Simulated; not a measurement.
## Br_i (12-fold void) (−1) in a 28-atom cell of K2PtBr4 (P4/mmm)

Wanted: the geometry of Br_i (12-fold void) at charge −1 in K2PtBr4 (P4/mmm), and the states that it brings. We take a cell of 28 host atoms with 1 Br put in.

Method: plane-wave PAW DFT, PBEsol; relaxation and single points of a defect supercell at fixed charge in a uniform background.

## Step 1: The starting structure

The cell holds 29 atoms: 8 K, 4 Pt and 17 Br. Its edges and angles: a = 10.340 Å, b = 10.340 Å, c = 8.671 Å, α = 90.0°, β = 90.0°, γ = 90.0°. It derives from K2PtBr4 (space group P4/mmm). Nearest the centre at fractional (0.500, 0.000, 0.250): Br29 at 0.00 Å, Br12 at 3.49 Å, Br23 at 3.49 Å, Br9 at 3.49 Å, Br26 at 3.49 Å, Br28 at 3.49 Å, Br14 at 3.49 Å, Br8 at 3.49 Å. The cell carries charge −1.

Structure file:

```xyz
29
Lattice="7.3117 7.3117 0.0000 -7.3117 7.3117 0.0000 0.0000 0.0000 8.6707" Properties=species:S:1:pos:R:3 pbc="T T T"
K     0.0000    3.6558    2.1677
K     0.0000   10.9675    2.1677
K    -3.6558    7.3117    2.1677
K     3.6558    7.3117    2.1677
Pt    0.0000    0.0000    0.0000
Pt    0.0000    7.3117    0.0000
Br   -1.7199    5.5918    0.0000
Br    5.5918    5.5918    0.0000
Br    1.7199    1.7199    0.0000
Br    1.7199    9.0316    0.0000
Br   -1.7199    1.7199    0.0000
Br   -1.7199    9.0316    0.0000
Br   -5.5918    5.5918    0.0000
Br    1.7199    5.5918    0.0000
K     0.0000    3.6558    6.5030
K     0.0000   10.9675    6.5030
K    -3.6558    7.3117    6.5030
K     3.6558    7.3117    6.5030
Pt    0.0000    0.0000    4.3354
Pt    0.0000    7.3117    4.3354
Br   -1.7199    5.5918    4.3354
Br    5.5918    5.5918    4.3354
Br    1.7199    1.7199    4.3354
Br    1.7199    9.0316    4.3354
Br   -1.7199    1.7199    4.3354
Br   -1.7199    9.0316    4.3354
Br   -5.5918    5.5918    4.3354
Br    1.7199    5.5918    4.3354
Br    3.6558    3.6558    2.1677
```

Known beforehand: the electronic dielectric constant, (3.38, 3.38, 2.68), and the static one, (6.48, 6.48, 4.79), computed on the host (DFPT, PBEsol).

The cell's shortest repeat is 8.7 Å.

## Step 2: Relaxation, PBEsol

Each atom starts 0.03 Å or so off its site in a random direction: a symmetric start keeps its symmetry, and would miss off-centre moves and Jahn–Teller distortions. Forces are taken at one point at (¼, ¼, ¼). The cell holds 1 electron more than the neutral one, with a uniform background that keeps it neutral on the whole.

qm1.relax/input.yaml reads:

```yaml
crystal:
  lattice:
    - [7.3116973, 7.3116973, 0.0]
    - [-7.3116973, 7.3116973, 0.0]
    - [0.0, 0.0, 4.33536309]
  atoms:
    - { symbol: K, position: [0.25, 0.25, 0.5] }
    - { symbol: K, position: [0.75, 0.75, 0.5] }
    - { symbol: K, position: [0.25, 0.75, 0.5] }
    - { symbol: K, position: [0.75, 0.25, 0.5] }
    - { symbol: Pt, position: [0.0, 0.0, 0.0] }
    - { symbol: Pt, position: [0.5, 0.5, 0.0] }
    - { symbol: Br, position: [0.26476828, 0.5, 0.0] }
    - { symbol: Br, position: [0.76476828, 0.0, 0.0] }
    - { symbol: Br, position: [0.23523172, 0.0, 0.0] }
    - { symbol: Br, position: [0.73523172, 0.5, 0.0] }
    - { symbol: Br, position: [0.0, 0.23523172, 0.0] }
    - { symbol: Br, position: [0.5, 0.73523172, 0.0] }
    - { symbol: Br, position: [0.0, 0.76476828, 0.0] }
    - { symbol: Br, position: [0.5, 0.26476828, 0.0] }
  supercell: [1, 1, 2]
  defects: [{ interstitial: { symbol: Br, position: [0.5, 0.0, 0.25] } }]
total_charge: -1
basis:
  ecutwfc: 420
  xc_grid: 2
hamiltonian:
  xc: pbesol
kpoints:
  mp_grid: { grid: [1, 1, 1], shift: [0.25, 0.25, 0.25] }
scf:
  occupations: { method: fixed }
  max_iter: 60
output:
  forces: true
  charged_corrections: { epsilon: [3.38, 3.38, 2.68], static_epsilon: [6.48, 6.48, 4.79] }
relax:
  f_tol: 0.01
  max_steps: 80
  random_displacement: { amplitude: 0.03, seed: 8078 }
checkpoint:
  write: "../qm1.relax.run"
  compress: false
  write_wavefunctions: true
  write_every: 100000
```

Run with:

```
> dft run input.yaml --threads 2 --pin off --max-ram 3768MiB --backend cpu --events-out ev --progress --plain --runs-dir out
```

Numbers of over 12 decimals in the logs are rounded to 6 here.

The log of the run:

```text
[... repeated set-up lines and file paths are left out, and long positions are rounded to six places ...]
Engine: dft, aarch64-unknown-linux-gnu
Pseudopotentials: kind: paw
Pseudopotential: K, paw, valence charge 9, recommended cutoff 420 eV (normal), K.paw
Pseudopotential: Pt, paw, valence charge 18, recommended cutoff 420 eV (normal), Pt.paw
Pseudopotential: Br, paw, valence charge 7, recommended cutoff 420 eV (normal), Br.paw
Functional definition: PBEsol
  exchange = pbesol_x
  correlation = pbesol_c
Crystal: 29 atoms, lattice volume = 927.090 Å³
Basis set: ecut = 420 eV, 18161 PW (Γ), exchange–correlation on 144×144×120 points (8 copies of the dense FFT grid, shifted against one another)
Bands: 161, of which v1, the nominal top of the filled ones, is band 132 counted from 1 (131 counted from 0)
Symmetry: 1 space group operations
k-points: 1
Non-local potential: K, projectors of the file, l = 0: 3, l = 1: 2, l = 2: 2
Non-local potential: Pt, projectors of the file, l = 0: 3, l = 1: 2, l = 2: 2, l = 3: 1
Non-local potential: Br, projectors of the file, l = 0: 2, l = 1: 2, l = 2: 2
PAW form: soft (Blöchl's): semilocal exchange-correlation on the pseudo side does not see the compensation charge
PAW frozen core: K, regenerated for the run's functional, and the local potential with it (the file was generated under x = pbe(κ = 0.804, μ = 0.219515), c = pbe(β = 0.066725))
PAW frozen core: Pt, regenerated for the run's functional, and the local potential with it (the file was generated under x = pbe(κ = 0.804, μ = 0.219515), c = pbe(β = 0.066725))
PAW frozen core: Br, regenerated for the run's functional, and the local potential with it (the file was generated under x = pbe(κ = 0.804, μ = 0.219515), c = pbe(β = 0.066725))
PAW one-centre angular grid: K, 110 points (default); XC on 64 Gauss nodes
PAW one-centre angular grid: Pt, 590 points (default); XC on 64 Gauss nodes
PAW one-centre angular grid: Br, 110 points (default); XC on 64 Gauss nodes
Initial density: superposition of atomic densities (neutral atoms scaled as one to the charged cell's electrons: chi_scale 0, normalization atom), corrected by the library's trained network
Initial wavefunctions: pseudopotential atomic-orbital guess
Functional: x = pbesol(κ = 0.804, μ = 0.123457), c = pbesol(β = 0.046)
SCF iter   1: F=—  HF=-108210.532865 eV  |F-HF|=—  |Δ(HF+E_count)|=         —  Δρ=9.27e-3  dr2=1.53e0  ethr=1.77e-3  ⟨swp⟩=5.0  Hψ=496  notcnv=0  defer=27
preconditioner: auto → Resta (q_TF=auto, 2.213 Å⁻¹)  ε∞=3.3  [insulator: Δε(μ)=1.707 eV  Ē_g=11.696 eV  n_scr=162 (ndim 8)  ℏωp=17.9 eV  f_vac=0.099  ε∞_Penn≈3.3]
SCF iter   2: F=—  HF=-108210.274127 eV  |F-HF|=—  |Δ(HF+E_count)|=   2.59e-1  Δρ=4.23e-3  dr2=2.59e-1  ethr=5.81e-4  ⟨swp⟩=3.0  Hψ=245  notcnv=0  defer=27
SCF iter   3: F=—  HF=-108210.234858 eV  |F-HF|=—  |Δ(HF+E_count)|=   3.93e-2  Δρ=1.44e-3  dr2=2.96e-2  ethr=9.83e-5  ⟨swp⟩=2.0  Hψ=205  notcnv=0  defer=27
SCF iter   4: F=—  HF=-108210.228717 eV  |F-HF|=—  |Δ(HF+E_count)|=   6.14e-3  Δρ=3.46e-4  dr2=1.91e-3  ethr=1.12e-5  ⟨swp⟩=2.0  Hψ=254  notcnv=0  defer=27
SCF iter   5: F=—  HF=-108210.229382 eV  |F-HF|=—  |Δ(HF+E_count)|=   6.65e-4  Δρ=1.29e-4  dr2=3.04e-4  ethr=7.22e-7  ⟨swp⟩=2.0  Hψ=253  notcnv=0  defer=27
SCF iter   6: F=—  HF=-108210.229432 eV  |F-HF|=—  |Δ(HF+E_count)|=   4.93e-5  Δρ=7.04e-5  dr2=8.44e-5  ethr=1.15e-7  ⟨swp⟩=2.0  Hψ=261  notcnv=0  defer=27
SCF iter   7: F=—  HF=-108210.229458 eV  |F-HF|=—  |Δ(HF+E_count)|=   2.62e-5  Δρ=3.33e-5  dr2=2.10e-5  ethr=3.20e-8  ⟨swp⟩=2.0  Hψ=264  notcnv=0  defer=27
SCF iter   8: F=-108210.229473 eV  HF=-108210.229468 eV  |F-HF|=4.83e-6  |Δ(HF+E_count)|=   1.01e-5  Δρ=8.75e-6  dr2=1.66e-6  ethr=9.47e-10  ⟨swp⟩=3.0  Hψ=629  notcnv=0
SCF 1 converged in 8 iterations: F = -108210.229473 eV  dr2 = 1.66e-6
  greatest PAW one-centre occupation: 1.000 electrons in one spin orbital (limit 2), on the Pt atom at site 4 (counted from 0), in its partial waves of l = 0
relax step   1: F+E_penalty+E_count = -108210.22947274 eV  Δ(F+E_penalty+E_count) = +0.000e0 eV  max|allowed force component| = 8.470e-1 eV/Å  Δτ_max = 0.0000 Å  (8 SCF iters, dr2 threshold 2.50e-6 eV, accepted)
[... the SCF cycles and remarks between the steps are left out from here to the last step ...]
relax step   2: F+E_penalty+E_count = -108210.48016172 eV  Δ(F+E_penalty+E_count) = -2.507e-1 eV  max|allowed force component| = 2.081e-1 eV/Å  Δτ_max = 0.1405 Å  (6 SCF iters, dr2 threshold 4.48e-5 eV, accepted)
relax step   3: F+E_penalty+E_count = -108210.56519867 eV  Δ(F+E_penalty+E_count) = -8.504e-2 eV  max|allowed force component| = 1.453e-1 eV/Å  Δτ_max = 0.1472 Å  (7 SCF iters, dr2 threshold 2.71e-6 eV, accepted)
relax step   4: F+E_penalty+E_count = -108210.58879468 eV  Δ(F+E_penalty+E_count) = -2.360e-2 eV  max|allowed force component| = 4.567e-2 eV/Å  Δτ_max = 0.0797 Å  (7 SCF iters, dr2 threshold 1.32e-6 eV, accepted)
relax step   5: F+E_penalty+E_count = -108210.59232338 eV  Δ(F+E_penalty+E_count) = -3.529e-3 eV  max|allowed force component| = 6.859e-3 eV/Å  Δτ_max = 0.0382 Å  (7 SCF iters, dr2 threshold 2.06e-7 eV, accepted)
iter 1 solved again at ethr=3.17e-11 eV; its pass at ethr=3.10e-3 eV (dr2=8.38e-8 eV) is discarded
SCF iter   1: F=—  HF=-108210.592436 eV  |F-HF|=—  |Δ(HF+E_count)|=         —  Δρ=2.05e-6  dr2=8.39e-8  ethr=3.17e-11  ⟨swp⟩=1.0  Hψ=409  notcnv=0  defer=25
SCF iter   2: F=—  HF=-108210.592323 eV  |F-HF|=—  |Δ(HF+E_count)|=   1.13e-4  Δρ=1.07e-6  dr2=3.01e-8  ethr=3.17e-11  ⟨swp⟩=5.0  Hψ=541  notcnv=0
SCF iter   3: F=-108210.592323 eV  HF=-108210.592323 eV  |F-HF|=3.44e-8  |Δ(HF+E_count)|=   4.38e-8  Δρ=6.71e-7  dr2=1.45e-8  ethr=1.14e-11  ⟨swp⟩=2.0  Hψ=377  notcnv=0
SCF 6 converged in 3 iterations: F = -108210.592323 eV  dr2 = 1.45e-8
relax step   6: F+E_penalty+E_count = -108210.59232341 eV  Δ(F+E_penalty+E_count) = -3.686e-8 eV  max|allowed force component| = 6.841e-3 eV/Å  Δτ_max = 0.0000 Å  (3 SCF iters, accepted)
NSCF: frozen V_eff on 1 k-points
the band table was solved once a step of the walk had ended and its energy, with any forces and stress, was formed, with the checks that follow a solve (866 applications of the Hamiltonian). They found nothing against the state; [...]
SCF converged after 3 iterations
Free energy (F): -108210.592323 eV
Harris-Foulkes:  -108210.592323 eV  (|F-HF|=3.44e-8)
Internal energy: -108210.592323 eV  (E = F + TS)
E sigma→0 (E₀):  -108210.592323 eV
Fermi energy:    3.621701 eV
--- Per-component energies (eV) ---
  E_band       = -2902.894959
  E_kinetic    = 6872.302287
  E_local      = -24676.656393  (includes V_loc(G=0)·N_el)
  E_nonlocal   = 2127.183448
  E_hartree    = 9336.023823
  E_xc         = -6564.061866
  E_vxc        = -4295.729165  (∫ρ·V_xc dr)
  E_paw        = -80812.266729  (= ΣΔE_a)
  E_vpaw       = -1602.038822  (= ΣTr[D̂ρ^β])
  E_aug_tail   = 0.000671  (compensation charges beyond the density's cutoff)
  E_ewald      = -14496.697167
  E_core_change = 3.579602  (= ΣΔE_core)
  E_smearing   = -0.000000  (= −TS)
  E_closure    = -0.000000  (closes the sum)
  E_deformation_potential = -10.378970  (in the stress; not in F)
  Σ components = -108210.592323   (vs F -108210.592323, Δ=0.00e0)
--- Forces (eV/Å), atoms counted from 1 ---
  atom   1  K     -0.00041340    -0.00268535     0.00313590
  atom   2  K      0.00249006     0.00157860    -0.00611783
  atom   3  K      0.00038603    -0.00345774    -0.00013155
  atom   4  K      0.00203523     0.00234028    -0.00237882
  atom   5  Pt     0.00057803     0.00238473    -0.00194260
  atom   6  Pt     0.00079280    -0.00218612     0.00064250
  atom   7  Br    -0.00096315     0.00057879    -0.00202623
  atom   8  Br     0.00319741     0.00395601    -0.00517700
  atom   9  Br    -0.00483649     0.00104525    -0.00356325
  atom  10  Br     0.00157113    -0.00404587    -0.00165737
  atom  11  Br     0.00018694    -0.00010503    -0.00243889
  atom  12  Br     0.00178955    -0.00336014    -0.00484945
  atom  13  Br     0.00150411     0.00486841    -0.00239538
  atom  14  Br    -0.00506499    -0.00148129    -0.00390416
  atom  15  K      0.00157493     0.00008324    -0.00197005
  atom  16  K     -0.00091564    -0.00073975     0.00226484
  atom  17  K      0.00036131    -0.00042920    -0.00065398
  atom  18  K     -0.00016316     0.00047331     0.00212997
  atom  19  Pt     0.00037792    -0.00236091     0.00072695
  atom  20  Pt     0.00043627     0.00044439    -0.00254104
  atom  21  Br    -0.00068045     0.00410780     0.00125552
  atom  22  Br     0.00261376     0.00044846     0.00498699
  atom  23  Br    -0.00479935    -0.00202151     0.00468218
  atom  24  Br    -0.00092515    -0.00167092     0.00201600
  atom  25  Br    -0.00217867    -0.00472554     0.00140687
  atom  26  Br     0.00308791     0.00147470     0.00684158
  atom  27  Br    -0.00221787     0.00202982     0.00218076
  atom  28  Br    -0.00181170     0.00308018     0.00411196
  atom  29  Br     0.00199157     0.00037388     0.00536834
  max |Σ_I F_I| component: 4.94e-6 eV/Å
--- Charged-cell corrections in eV (Makov–Payne, q = -1.000 e, ε = [6.480, 6.480, 4.790]) ---
  F (periodic)     = -108210.592323  (uncorrected; the corrections below are reported, never added to it)
  E_corr1          = +0.357492  (monopole, q²α_M/2ε̄L, of the cell on which ε is isotropic)
  F Makov-Payne    = -108210.234832  (F + E_corr1; no measured alignment; for a localised charge, not one spread in a band: unchecked)
  no potential alignment in this run, which stands beside a crystal: run the host's input off dft write-host-input, and read the two finished runs by dft place-levels (neither reads a slab, a wire or a sheet, whose cell leaves a vacuum)
--- Band table (eV) ---
  k-point 0: bands = ["-93.4464", "-93.4453", "-93.4444", "-93.4431", [... 153 left out ...] "10.2626", "10.2743", "10.3726", "10.5678"]
--- Relaxed structure (6 steps of the walk, 6 accepted, 0 SCFs on fresh bases) ---
  F+E_penalty+E_count = -108210.59232341 eV   max|allowed force component| = 6.841e-3 eV/Å
  atoms:
    - { symbol: K, position: [0.273705, 0.227028, 0.250196] }
    - { symbol: K, position: [0.726438, 0.773352, 0.250865] }
    - { symbol: K, position: [0.271132, 0.771277, 0.250891] }
    - { symbol: K, position: [0.728702, 0.229327, 0.250165] }
    - { symbol: Pt, position: [-0.000132, -0.000137, -0.014011] }
    - { symbol: Pt, position: [0.500255, 0.500449, -0.014473] }
    - { symbol: Br, position: [0.264993, 0.498493, -0.002871] }
    - { symbol: Br, position: [0.765269, 0.001444, -0.011851] }
    - { symbol: Br, position: [0.234326, -0.001778, -0.011456] }
    - { symbol: Br, position: [0.735516, 0.502296, -0.003061] }
    - { symbol: Br, position: [0.001664, 0.235137, -0.002251] }
    - { symbol: Br, position: [0.498553, 0.734881, -0.011673] }
    - { symbol: Br, position: [-0.002044, 0.764600, -0.002939] }
    - { symbol: Br, position: [0.501894, 0.265828, -0.012386] }
    - { symbol: K, position: [0.249403, 0.250498, 0.750923] }
    - { symbol: K, position: [0.750621, 0.749843, 0.750124] }
    - { symbol: K, position: [0.246184, 0.746392, 0.750517] }
    - { symbol: K, position: [0.754072, 0.253697, 0.750435] }
    - { symbol: Pt, position: [0.000226, 0.000209, 0.515003] }
    - { symbol: Pt, position: [0.499946, 0.499812, 0.515434] }
    - { symbol: Br, position: [0.264676, 0.498012, 0.503992] }
    - { symbol: Br, position: [0.765763, 0.001897, 0.512163] }
    - { symbol: Br, position: [0.234833, -0.001339, 0.513059] }
    - { symbol: Br, position: [0.735224, 0.501687, 0.503940] }
    - { symbol: Br, position: [0.002186, 0.235470, 0.503936] }
    - { symbol: Br, position: [0.498342, 0.734424, 0.512936] }
    - { symbol: Br, position: [-0.001576, 0.764915, 0.503355] }
    - { symbol: Br, position: [0.501550, 0.265365, 0.512913] }
    - { symbol: Br, position: [0.499932, 0.000245, 0.250001] }
```

The job ended after 67 s (2 threads of Arm Neoverse V1, shared host; peak memory 1.1 GiB; 2.2 min of CPU time).

Step by step:

| step | energy less that of the first step (eV) | largest force component (eV/Å) |
| --- | --- | --- |
| 1 | 0.0000 | 0.8470 |
| 2 | -0.2507 | 0.2081 |
| 3 | -0.3357 | 0.1453 |
| 4 | -0.3593 | 0.0457 |
| 5 | -0.3629 | 0.0069 |
| 6 | -0.3629 | 0.0068 |

The atoms that moved most (Å, from the sites as typed, ahead of the random displacement, the mean shift of all atoms taken out):

| atom | dx | dy | dz | length |
| --- | --- | --- | --- | --- |
| K2 | -0.343 | -0.003 | 0.003 | 0.343 |
| K1 | 0.342 | 0.004 | -0.002 | 0.342 |
| K3 | -0.001 | 0.309 | 0.004 | 0.309 |
| K4 | -0.004 | -0.308 | -0.003 | 0.308 |
| Pt20 | 0.001 | -0.003 | 0.130 | 0.130 |
| Pt6 | -0.001 | 0.004 | -0.130 | 0.130 |
| Pt19 | 0.001 | 0.002 | 0.126 | 0.126 |
| Pt5 | 0.000 | -0.003 | -0.126 | 0.126 |

The relaxed structure:

```xyz
29
Lattice="7.3117 7.3117 0.0000 -7.3117 7.3117 0.0000 0.0000 0.0000 8.6707" Properties=species:S:1:pos:R:3 pbc="T T T"
K     0.3413    3.6612    2.1694
K    -0.3430   10.9660    2.1752
K    -3.6569    7.6218    2.1754
K     3.6513    7.0048    2.1691
Pt    0.0000   -0.0020   -0.1215
Pt   -0.0014    7.3168   -0.1255
Br   -1.7073    5.5824   -0.0249
Br    5.5849    5.6060   -0.1028
Br    1.7263    1.7003   -0.0993
Br    1.7052    9.0505   -0.0265
Br   -1.7071    1.7314   -0.0195
Br   -1.7280    9.0185   -0.1012
Br   -5.6055    5.5756   -0.0255
Br    1.7260    5.6133   -0.1074
K    -0.0080    3.6551    6.5110
K     0.0057   10.9709    6.5041
K    -3.6574    7.2574    6.5075
K     3.6586    7.3685    6.5068
Pt    0.0001    0.0032    4.4654
Pt    0.0010    7.3099    4.4692
Br   -1.7061    5.5765    4.3700
Br    5.5852    5.6129    4.4408
Br    1.7268    1.7072    4.4486
Br    1.7076    9.0439    4.3695
Br   -1.7057    1.7377    4.3695
Br   -1.7262    9.0136    4.4475
Br   -5.6043    5.5813    4.3645
Br    1.7269    5.6075    4.4473
Br    3.6536    3.6571    2.1677
```

The largest force component ends at 0.0068 eV/Å, within the tolerance of 0.01 eV/Å. The energy fell by 0.36 eV, counted from the randomly displaced start.

Neighbours of Br29 at the end:

| atom | distance (Å) |
| --- | --- |
| K1 | 3.312 |
| K2 | 3.315 |
| K3 | 3.347 |
| K4 | 3.348 |
| Br12 | 3.561 |
| Br9 | 3.561 |
| Br8 | 3.561 |
| Br28 | 3.565 |
| Br23 | 3.566 |
| Br14 | 3.566 |
| Br22 | 3.567 |
| Br26 | 3.571 |

(Continued in part 2 of 2.)

[Logs are printed without paths, hosts, clocks, repeated set-up lines and the standing remarks that a program may print on its own settings, such as how far it seeks lower states.]

[Hosts, paths, dates, database ids (printed as entryN), source tags and the programs' standing remarks are cut or masked in the printed files.]

[A defect's name tells the site on which it was built; relaxed atoms can leave that site.]

[For some hosts the program warned that the k-mesh of the response run may be too coarse for force constants and the static dielectric constant; such warnings are not shown here.]
